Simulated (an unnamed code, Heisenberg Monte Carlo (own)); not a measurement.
# From J_ij to an ordering temperature, by hand: GdP

Given the computed couplings of GdP, work out by hand what they imply, and check the program's own numbers.

Method: PBE with U = 6 eV on Gd f; plane-wave spin-polarised DFT, collinear, PAW, exchange couplings from one run's states; PAW set soft_1, in the unnamed code.

### Step 1. The structure

The structure is cubic, space group Fm-3m (No. 225). The conventional cell has a = 5.740 Å, b = 5.740 Å, c = 5.740 Å, α = 90.00°, β = 90.00°, γ = 90.00°. Gd has 6 P at 2.87 Å nearest. Nearest to P lie 6 Gd at 2.87 Å. Farther neighbours are not listed.

As a file:

```cif
data_structure
_symmetry_space_group_name_H-M 'P 1'
_symmetry_Int_Tables_number 1
_cell_length_a 4.0587
_cell_length_b 4.0587
_cell_length_c 8.1174
_cell_angle_alpha 60.000
_cell_angle_beta 60.000
_cell_angle_gamma 60.000
_cell_volume 94.55
loop_
_atom_site_label
_atom_site_type_symbol
_atom_site_fract_x
_atom_site_fract_y
_atom_site_fract_z
_atom_site_occupancy
Gd1 Gd 0.00000 0.00000 0.00000 1
Gd2 Gd 0.00000 0.00000 0.50000 1
P3 P 0.50000 0.50000 0.25000 1
P4 P 0.50000 0.50000 0.75000 1
```

### Step 2. Given

The input, input.yaml:

```yaml
crystal:
  lattice:
    - [0.0, 2.8699375197, 2.8699375197]
    - [2.8699375197, 0.0, 2.8699375197]
    - [5.7398750394, 5.7398750394, 0.0]
  atoms:
    - { symbol: Gd, position: [0.0, 0.0, 0.0], spin: 7.0 }
    - { symbol: Gd, position: [0.0, 0.0, 0.5], spin: -7.0 }
    - { symbol: P, position: [0.5, 0.5, 0.25] }
    - { symbol: P, position: [0.5, 0.5, 0.75] }
magnetization:
  spin_polarized: true
kpoints:
  mp_grid: { grid: [10, 10, 5] }
  band_path:
    path:
      - [0.0, 0.0, 0.0]
      - [0.0, 0.0, -0.5]
      - [0.3125, 0.625, 0.125]
      - [0.3125, 0.6875, 0.5]
      - [0.5, 0.5, 0.5]
      - [0.0, 0.0, 0.0]
      - [0.34375, 0.6875, 0.6875]
    npoints: 11
hamiltonian:
  xc: pbe
  hubbard:
    sites: [{ species: Gd, l: f, u_eff: 6.0 }]
    projectors: ortho-atomic
  pseudopotentials: { kind: paw, paw: { folder: soft_1 } }
scf:
  occupations: { method: fermi_dirac, width: 0.05 }
  lower_state_search: "off"
output:
  write_bands: true
  eigenstates:
    nscf_kmesh: { grid: [10, 10, 5] }
    top_band: c69
    exchange_couplings: { magnetic: [{ species: Gd }] }
checkpoint:
  read: ground.run
```

Command:

```
$ dft run input.yaml --threads 4 --pin off --max-ram 8192MiB --backend cpu --events-out ev --progress --plain --runs-dir out
```

Numbers of over 12 decimals in the logs are rounded to 6 here.

The program printed:

```text
Engine: dft, aarch64-unknown-linux-gnu
Pseudopotentials: kind: paw
Pseudopotential: Gd, paw, valence charge 18, recommended cutoff 420 eV (normal), soft_1/Gd.paw
Pseudopotential: P, paw, valence charge 5, recommended cutoff 420 eV (normal), soft_1/P.paw
Functional definition: PBE
  parameter kappa = 0.804
  parameter beta = 0.066725
  exchange = pbe_x(kappa = kappa, mu = beta*pi^2/3)
[...]
k-point 1 ↑: bands = [... 19 lower, 8.9851, 10.5299, 10.8111, 10.8111, 12.5881, 12.5881, 12.6580, 13.7809, ... 9 higher]
  k-point 2 ↑: bands = [... 19 lower, 9.3573, 9.3573, 10.0515, 10.0515, 12.8364, 12.9904, 12.9904, 13.6121, ... 9 higher]
  k-point 57 ↓: bands = [... 19 lower, 8.8797, 8.9902, 9.1177, 9.1230, 13.6504, 13.7236, 13.9073, 14.3397, ... 9 higher]
Occupation matrices written to <dir>
[key lines of the parts left out:]
SCF converged after 2 iterations
Magnetization: -0.0000 μB (23.0000 up, 23.0000 down)
Free energy (F): -20182.753638 eV
Fermi energy:    10.927684 eV
```

Elapsed: 6.1 min, on 4 threads of Arm Neoverse V1, shared host; peak memory 3.1 GiB; 24 min of CPU time.

This run about the antiferromagnetic state, at constrained moments, gave the couplings below. The convention is E = −Σ J_ij e_i·e_j over ordered pairs of unit vectors, so every pair counts twice and J > 0 favours parallel moments. The Gd atoms that carry the moments see the same couplings, so one of them stands for all; s is +1 for neighbours whose moment is parallel in this state and −1 for opposed ones.

| distance (Å) | neighbours z | s | J (meV) |
| --- | --- | --- | --- |
| 4.06 | 6 | +1 | 0.0854 |
| 4.06 | 6 | -1 | 0.0511 |
| 5.74 | 6 | -1 | -0.386 |
| 7.03 | 12 | +1 | -0.012 |
| 7.03 | 12 | -1 | -0.0121 |
| 8.12 | 12 | +1 | 0.0242 |

Shells beyond 8.12 Å are left out: from this cut on the running sum stays, over the next shells, within 2.5 % of the sum out to 10.7 Å, so closeness to the program's value is partly built in; the exercise shows the formula.

### Step 3. The molecular field

In mean field each spin sees h = 2 J₀ m along its own direction, with J₀ = Σ z s J (the 2 comes from counting each pair twice). For classical unit spins m = coth x − 1/x with x = h/k_BT, which is x/3 for small x, so order sets in at k_BT = 2 J₀/3.

| distance (Å) | z × s × J | term (meV) | running J₀ (meV) | 2 J₀/3k_B (K) |
| --- | --- | --- | --- | --- |
| 4.06 | 6 × (+1) × (0.0854) | 0.512 | 0.512 | 3.96 |
| 4.06 | 6 × (-1) × (0.0511) | -0.307 | 0.206 | 1.59 |
| 5.74 | 6 × (-1) × (-0.386) | 2.32 | 2.52 | 19.5 |
| 7.03 | 12 × (+1) × (-0.012) | -0.144 | 2.38 | 18.4 |
| 7.03 | 12 × (-1) × (-0.0121) | 0.145 | 2.52 | 19.5 |
| 8.12 | 12 × (+1) × (0.0242) | 0.290 | 2.81 | 21.8 |

With k_B = 0.08617 meV/K: T = 2 × 2.813 / (3 × 0.08617) = 21.8 K. The program, summing all shells, gives 20.9 K.

### Step 4. Energies of other orders

The energy of a collinear order is −Σ z s J a spin, with the signs s of that order. Summed by program over every pair out to 10.7 Å, against the free energies of self-consistent runs at a smearing of 0.05 eV (meV a magnetic atom, above «antiferro q=(0,0,1/2) +−»; q in fractions of the reciprocal vectors of the smallest cell):

| typed order | from the couplings | self-consistent | largest moment (μB) |
| --- | --- | --- | --- |
| antiferro q=(0,1/2,1/2) +− | 4.90 | 3.84 | 7.02 |
| ferro + | 4.50 | 4.51 | 7.01 |

### Step 5. Summary of results

```
J₀ from the table                     : 2.81 meV
mean-field temperature by hand        : 21.8 K
mean-field temperature of the program : 20.9 K
```

In words: The table gives J₀ = 2.81 meV and a mean-field temperature of 21.8 K, 4.2 % from the program's value. Summed by distance, the neighbours at 5.74 Å support the order most, with 2.32 meV. The negative terms, 2 of 6, work against the order and lower J₀ by 0.451 meV together. The couplings miss the energies of the other orders by up to 28 %; leaving out the last 1 Å of pairs moves the sums by up to 0.0666 meV. Fluctuations lower the estimate: 16.0 K by Tyablikov, 15.7 K by Monte Carlo (own code), smoothed heat-capacity peak and 17.4 K by its susceptibility peak, against 20.9 K in mean field.

**Limits.** This exercise is set only for crystals whose listed pairs give the program's mean-field value within 4 %, so that agreement is no test of the method. Temperatures are for classical spins of fixed length. Couplings of f moments are uncertain: rigid ones can be several times the constrained ones, and both can miss. Leaving out the upper third of the empty bands moves the rigid couplings of this run by 25 % of the largest, so the sums are far from converged. The cell is a computed entry of a database, at its computed volume; whether it is the phase that this substance takes at low temperature was not checked, so the results belong to this structure alone. The program's own search for lower states was off in the run that this rests on. The 4f shell is half filled, so it carries no orbital moment to first order.

[Logs and program files are shortened in this print: banners, set-up blocks, solver, clock and traceback lines can be left out without a mark of their own.]

[Logs are printed without paths, hosts, clocks, repeated set-up lines and the standing remarks that a program may print on its own settings, such as how far it seeks lower states.]

[Hosts, paths, dates, database ids (printed as entryN), source tags and the programs' standing remarks are cut or masked in the printed files.]

[Where a cell is said to come from a database of computed structures, the database is the Materials Project.]
